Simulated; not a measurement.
# H_O (+2) in a 64-atom cell of Li3VO4 (Pmn2_1), part 2 of 2

How does the lattice of Li3VO4 (Pmn2_1) respond to H_O at charge +2, and which states lie at the filling edge? The model is a cell of 64 host atoms with 1 O taken out and 1 H put in.

Plane-wave PAW DFT, PBEsol; relaxation and single points of a defect supercell at fixed charge in a uniform background.

So far: Starting point; Relaxing the atoms, PBEsol.

**2. Relaxing the atoms, PBEsol (continued)**

Level of this step: plane-wave PAW DFT, PBEsol; relaxation of all atoms of a defect supercell at fixed charge in a uniform background.

The steps of the relaxation:

| step | energy less that of the first step (eV) | largest force component (eV/Å) |
| --- | --- | --- |
| 1 | 0.0000 | 2.4084 |
| 2 | -1.0367 | 1.2658 |
| 3 | -1.3618 | 0.3351 |
| 4 | -1.4225 | 0.1047 |
| 5 | -1.4305 | 0.0502 |
| 6 | -1.4320 | 0.1072 |
| 7 | -1.4349 | 0.0537 |
| 8 | -1.4352 | 0.0369 |
| 9 | -1.4354 | 0.0067 |

The atoms that moved most (Å, from the sites as typed, ahead of the random displacement, the mean shift of all atoms taken out):

| atom | dx | dy | dz | length |
| --- | --- | --- | --- | --- |
| Li16 | 0.027 | -0.014 | 0.325 | 0.326 |
| Li24 | 0.138 | 0.077 | -0.061 | 0.170 |
| Li10 | -0.004 | -0.144 | -0.057 | 0.155 |
| H52 | -0.081 | 0.026 | -0.011 | 0.085 |
| Li13 | 0.030 | -0.012 | -0.076 | 0.082 |
| V32 | -0.066 | 0.034 | -0.004 | 0.075 |
| O49 | 0.005 | 0.002 | -0.073 | 0.073 |
| Li4 | -0.024 | 0.001 | 0.044 | 0.050 |

The largest force component ends at 0.0067 eV/Å, within the tolerance of 0.02 eV/Å. The energy fell by 1.44 eV, counted from the randomly displaced start.

Neighbours of H52 at the end:

| atom | distance (Å) |
| --- | --- |
| V32 | 1.707 |
| Li10 | 2.137 |
| Li24 | 2.207 |
| Li16 | 2.322 |
| O61 | 2.675 |
| O47 | 2.731 |
| O56 | 2.746 |
| Li13 | 3.035 |
| O64 | 3.087 |

**3. Single point on the relaxed structure**

Defect states can disperse in a cell of this size, so the energy is taken again at a 2×2×2 shifted mesh, on the relaxed structure. This run also reports how far each state near the gap is spread, and the spin density at the nuclei.

The sampling is now a 2×2×2 shifted mesh.

Contents of qp2_M1.point/input.yaml:

```yaml
crystal:
  checkpoint: "../qp2_M1.relax_smeared.run"
  host: checkpoint
total_charge: 2
basis:
  ecutwfc: 420
  xc_grid: 2
hamiltonian:
  xc: pbesol
kpoints:
  mp_grid: { grid: [2, 2, 2], shift: [0.5, 0.5, 0.5] }
magnetization:
  spin_polarized: true
  initial_magnetization: 1
  spin_locking: { lock_magnetization: hard }
scf:
  occupations: { method: fermi_dirac, width: 0.01 }
  max_iter: 80
output:
  forces: true
  eigenvalues: true
  charged_corrections:
    epsilon: [3.25, 3.13, 3.33]
    static_epsilon: [6.65, 6.29, 7.7]
    defect_position: [0.645313, 0.667659, 0.702467]
  eigenstates: { localisation: true }
  populations: true
  efg: {}
checkpoint:
  read: "../qp2_M1.relax_smeared.run"
  write: "../qp2_M1.point.run"
  compress: false
  write_wavefunctions: false
  write_every: 100000
```

Command:

```console
dft run input.yaml --threads 4 --pin off --max-ram 7536MiB --backend cpu --events-out ev --progress --plain --runs-dir out
```

Numbers of over 12 decimals in the logs are rounded to 6 here.

What it wrote:

```text
[...]
crystal.checkpoint: the structure is that of <dir>, a `relax` run, at its step 9: its result, under pbesol at a charge of 2 e; 64 atoms read, 0 with a starting moment; crystal.structure_sha256 for this input is
[...]
Crystal: 64 atoms, lattice volume = 670.475 Å³
Basis set: ecut = 420 eV, 13091 PW (Γ), exchange–correlation on 144×144×144 points (8 copies of the dense FFT grid, shifted against one another)
Bands: 245, of which v1, the nominal top of the filled ones, is band 181 counted from 1 (180 counted from 0)
Symmetry: 1 space group operations
[...]
k-points: 4 of 8 (time reversal used)
[...]
Stability of the state it starts from, as read at its close in the collinear treatment: not read negative (Ritz values of 1 − χ₀K, real part plus size of imaginary part, from 1.1 to 1.4, by its mixing steps under no symmetry); [...]
Starting moments: Σ|m| = 1 μB on 64 of 64 sites; this step starts from the density that it was given
[...]
iter 1 solved again at ethr=4.61e-6 eV; its pass at ethr=3.10e-3 eV (dr2=1.66e-2 eV) is discarded
[...]
SCF iter  20: F=-45435.010055 eV  HF=-45435.010055 eV  |F-HF|=3.67e-9  |Δ(HF+E_count)|=   1.88e-9  Δρ=4.12e-7 (↑2.15e-7 ↓4.12e-7)  dr2=4.89e-9  dr2_m=2.67e-10  M=1.000 μB ∫|m|=1.266 μB  ethr=5.23e-12  ⟨swp⟩=2.0  Hψ=3398  notcnv=0
SCF 1 converged in 20 iterations: F = -45435.010055 eV  dr2 = 4.89e-9
[...]
SCF converged after 20 iterations
[...]
Magnetization: 1.0000 μB (181.0000 up, 180.0000 down)
Absolute magnetization: 1.2655 μB (∫|ρ↑−ρ↓|, with the PAW one-centre terms)
[...]
Per-site moments (μB) at R_I (Å): [(0.00030214, 0.800322), (0.000875408, 0.800591), (0.000798488, 0.801830), [... 61 left out ...]
Free energy (F): -45435.010055 eV
[...]
Internal energy: -45434.997835 eV  (E = F + TS)
E sigma→0 (E₀):  -45435.003945 eV
Entropy (-TS):   -0.012221 eV (-0.191 meV/atom)
Fermi energy:    2.921207 (↑ 4.608164, ↓ 2.921207) eV
[...]
--- Forces (eV/Å), atoms counted from 1 ---
  atom   1  Li    -0.00144910     0.00052900     0.01055439
  atom   2  Li     0.00277395    -0.00081898    -0.00388429
  [... 7 atoms left out ...]
  atom  10  Li     0.00400428     0.01236883    -0.00944543
  [... 2 atoms left out ...]
  atom  13  Li    -0.00162165    -0.00661037     0.01772011
  [... 2 atoms left out ...]
  atom  16  Li    -0.00455525    -0.00565534    -0.00231603
  [... 7 atoms left out ...]
  atom  24  Li    -0.00707426     0.00090123     0.00463819
  [... 7 atoms left out ...]
  atom  32  V      0.00008324     0.00232556    -0.03082858
  [... 14 atoms left out ...]
  atom  47  O     -0.00955835    -0.00377605     0.00562434
  [... 4 atoms left out ...]
  atom  52  H      0.00008576     0.00255904    -0.00208444
  [... 3 atoms left out ...]
  atom  56  O      0.00473884     0.00379476     0.00644105
  [... 4 atoms left out ...]
  atom  61  O      0.01631820    -0.00832173     0.01599102
  [... 2 atoms left out ...]
  atom  64  O     -0.01299693     0.00554193     0.01900495
  max |Σ_I F_I| component: 1.08e-5 eV/Å
--- PAW observables at the nuclei: V_zz in 10²¹ V/m², potentials from the cell's mean, atoms counted from 1 ---
  [... 18 lines on atoms farther from the defect left out ...]
  atom  10  Li V_zz =    +0.224192   η = 0.0920   by run symmetry: allowed
            electrostatic potential = -167.382942 V   contact ρ = 93.048709 e/Å³   contact ρ_s (e/Å³): all electrons +0.000205, valence +0.000289
  [... 4 lines on atoms farther from the defect left out ...]
  atom  13  Li V_zz =    +0.087901   η = 0.7216   by run symmetry: allowed
[...]
atom  16  Li V_zz =    +0.285984   η = 0.2051   by run symmetry: allowed
[...]
atom  24  Li V_zz =    +0.233183   η = 0.0939   by run symmetry: allowed
[...]
atom  32  V  V_zz =    +6.303938   η = 0.2953   by run symmetry: allowed
[...]
atom  47  O  V_zz =    +3.855302   η = 0.6204   by run symmetry: allowed
[...]
atom  52  H  V_zz =    +0.741189   η = 0.0808   by run symmetry: allowed
[...]
atom  56  O  V_zz =    +3.717046   η = 0.6112   by run symmetry: allowed
[...]
atom  61  O  V_zz =    +3.881910   η = 0.6978   by run symmetry: allowed
[...]
atom  64  O  V_zz =    +1.829460   η = 0.0698   by run symmetry: allowed
[...]
F Makov-Payne    = n/a  (the rows are of the electrons' constant alone; dft place-levels tells what screens the charge)
[...]
--- Band table (eV; the first three rows and the last of 8) ---
[...]
[... further k-points left out ...]
--- Löwdin populations: 64 sites ---
  site symbol       q [e]    m [muB]
     0     Li      2.2540    -0.0005
     1     Li      2.2556    -0.0010
  [... 7 atoms left out ...]
     9     Li      2.2565    -0.0004
  [... 2 atoms left out ...]
    12     Li      2.2602    -0.0004
  [... 2 atoms left out ...]
    15     Li      2.2515    -0.0003
  [... 7 atoms left out ...]
    23     Li      2.2521    -0.0005
  [... 7 atoms left out ...]
    31      V     11.7493    -0.0009
  [... 14 atoms left out ...]
    46      O      6.7054     0.0027
  [... 4 atoms left out ...]
    51      H      1.2978     0.0004
  [... 3 atoms left out ...]
    55      O      6.7057     0.0015
  [... 4 atoms left out ...]
    60      O      6.6987     0.0008
  [... 2 atoms left out ...]
    63      O      6.8033     0.0125
  spilling = 0.005753 (of n_electrons = 361.000000)
```

It took 2.9 min on 4 threads of Arm Neoverse V1, shared host; peak memory 3.6 GiB; 11 min of CPU time.

Under PBEsol at a 2×2×2 shifted mesh the largest force component on this structure is 0.11 eV/Å, so it isn't at rest in these settings.

States next to the filling edge at the first k-point, on the run's own zero (eigenstates.tsv). The participation number counts the atoms that a state is spread over, of 64; bands count from 0.

| spin | band | energy (eV) | occupation | participation | largest share on | share |
| --- | --- | --- | --- | --- | --- | --- |
| down | 175 | 2.831 | 1.00 | 23.3 | O54 | 0.08 |
| down | 176 | 2.858 | 1.00 | 26.1 | O46 | 0.08 |
| down | 177 | 2.873 | 0.99 | 25.7 | O34 | 0.07 |
| down | 178 | 2.883 | 0.98 | 27.5 | O43 | 0.07 |
| down | 179 | 2.901 | 0.88 | 26.2 | O50 | 0.08 |
| down | 180 | 2.909 | 0.78 | 23.0 | O50 | 0.08 |
| down | 181 | 6.358 | 0.00 | 2.3 | V32 | 0.64 |
| down | 182 | 6.400 | 0.00 | 2.4 | V32 | 0.63 |
| down | 183 | 7.097 | 0.00 | 12.4 | V27 | 0.19 |
| down | 184 | 7.127 | 0.00 | 8.6 | V29 | 0.27 |
| down | 185 | 7.145 | 0.00 | 13.8 | V26 | 0.15 |
| up | 175 | 2.769 | 1.00 | 23.9 | O60 | 0.08 |
| up | 176 | 2.785 | 1.00 | 26.3 | O34 | 0.07 |
| up | 177 | 2.796 | 1.00 | 21.0 | O50 | 0.10 |
| up | 178 | 2.805 | 1.00 | 24.4 | O46 | 0.08 |
| up | 179 | 2.813 | 1.00 | 19.9 | O44 | 0.12 |
| up | 180 | 2.832 | 1.00 | 20.0 | O55 | 0.12 |
| up | 181 | 6.358 | 0.00 | 2.3 | V32 | 0.64 |
| up | 182 | 6.400 | 0.00 | 2.3 | V32 | 0.63 |
| up | 183 | 7.096 | 0.00 | 12.4 | V27 | 0.19 |
| up | 184 | 7.123 | 0.00 | 8.6 | V29 | 0.26 |
| up | 185 | 7.142 | 0.00 | 14.0 | V26 | 0.15 |

Löwdin populations of the atoms near the centre, and their excess over far atoms of the same element, which can also hold differences between inequivalent host sites (the log counts sites from 0):

| atom | distance from the centre (Å) | electrons | excess |
| --- | --- | --- | --- |
| H52 | 0.09 | 1.298 | - |
| V32 | 1.79 | 11.749 | 0.093 |
| Li10 | 2.10 | 2.257 | 0.002 |
| Li24 | 2.15 | 2.252 | -0.002 |
| Li16 | 2.31 | 2.251 | -0.003 |
| O61 | 2.73 | 6.699 | -0.083 |
| O47 | 2.81 | 6.705 | -0.076 |
| O56 | 2.81 | 6.706 | -0.076 |

The largest moments in the atoms' spheres: O50 0.06, O34 0.05, O45 0.05, O43 0.04, O51 0.04, O42 0.04 μB.

Contact couplings A = (2/3) μ0 ge μB gN μN ρs / (2S h), for each element's most abundant magnetic isotope:

| atom | isotope | distance from the centre (Å) | contact spin density (e/Å³) | A (MHz) |
| --- | --- | --- | --- | --- |
| V30 | 51V | 4.84 | -0.0437 | -7.6 |
| V31 | 51V | 4.98 | -0.0422 | -7.4 |
| V26 | 51V | 4.43 | -0.0314 | -5.5 |
| V28 | 51V | 4.37 | -0.0307 | -5.3 |
| V25 | 51V | 3.70 | -0.0298 | -5.2 |
| V27 | 51V | 3.78 | -0.0246 | -4.3 |
| V29 | 51V | 4.67 | -0.0245 | -4.3 |
| O50 | 17O | 5.42 | 0.0185 | -1.7 |
| O34 | 17O | 4.44 | 0.0144 | -1.3 |
| O43 | 17O | 4.28 | 0.0140 | -1.3 |

From the caveats of place-levels on the PBEsol run of this state at a 2×2×2 shifted mesh, each cut to its opening words:

- charge +2 (1 μB): it parts from the run at its places by a charge that spreads by about 2.3 Å along one vector (1.3 Å or more is wide), by its potential at epsilon [3.25, 3.13, [...]
- charge +2 (1 μB): a band-filling correction moves a carrier to the host's band edge, which changes its energy by -0.663 eV
- charge +2 (1 μB): its alignment with the host at atomic sites is doubtful: the mean over the far sites moves by +0.0775 eV from their farther parts to their nearer, more than [...]

**4. Outcome**

```json
{"charge": "+2", "total moment": "1.00 μB, locked in the input", "energy gained in the first finished relaxation of this state as set up": "1.44 eV, from the randomly displaced start", "largest displacement from the ideal sites": "0.33 Å", "neighbours of H52": "V 1.71, Li 2.14, Li 2.21, Li 2.32, O 2.68, O 2.73, O 2.75 Å", "move of H52 off its site": "0.09 Å", "states at the filling edge": "filled in part", "largest moment in an atom's sphere": "0.06 μB on O50"}
```

At charge +2 the cell relaxes by 1.44 eV from its start (a figure that depends in part on that start) in its first finished relaxation; after the last one (PBEsol) atoms stand up to 0.33 Å from the ideal sites. place-levels (PBEsol) holds charge +2 at 1 μB, and puts (+2/+1) at 0.00 eV (with band filling) above the valence top, with a gap of 4.05 eV. The energy fell by 1.435 eV from the randomly displaced start; against the sites as typed, Li16 ends farthest off, by 0.33 Å, once the mean shift is taken out. Against a neutral run at the same places, place-levels reads the difference in charge as wide (2.32 Å where it is widest against the cell, wide from 1.26 Å); the carrier so read can be that of either run. Under PBEsol at a 2×2×2 shifted mesh, some levels at the filling edge are filled in part, under a smearing of 0.01 eV. Under PBEsol at a 2×2×2 shifted mesh, the place-levels run that reads this state adds a band-filling term of -0.66 eV, which it does where it finds carriers beyond a band edge of the host. Under PBEsol the spin or a carrier reads as spread out; as far as it is, those hyperfine couplings shrink as the cell grows and aren't those of a centre alone. Fixed occupations did not converge here, and a width of 0.01 eV did. Limits: PBEsol makes the gap too small and tends to spread out bound carriers; force components of up to 0.11 eV/Å remain in a run at the final settings.

[Logs are printed without paths, hosts, clocks, repeated set-up lines and the standing remarks that a program may print on its own settings, such as how far it seeks lower states.]

[Hosts, paths, dates, database ids (printed as entryN), source tags and the programs' standing remarks are cut or masked in the printed files.]

[A defect's name tells the site on which it was built; relaxed atoms can leave that site.]

[For some hosts the program warned that the k-mesh of the response run may be too coarse for force constants and the static dielectric constant; such warnings are not shown here.]
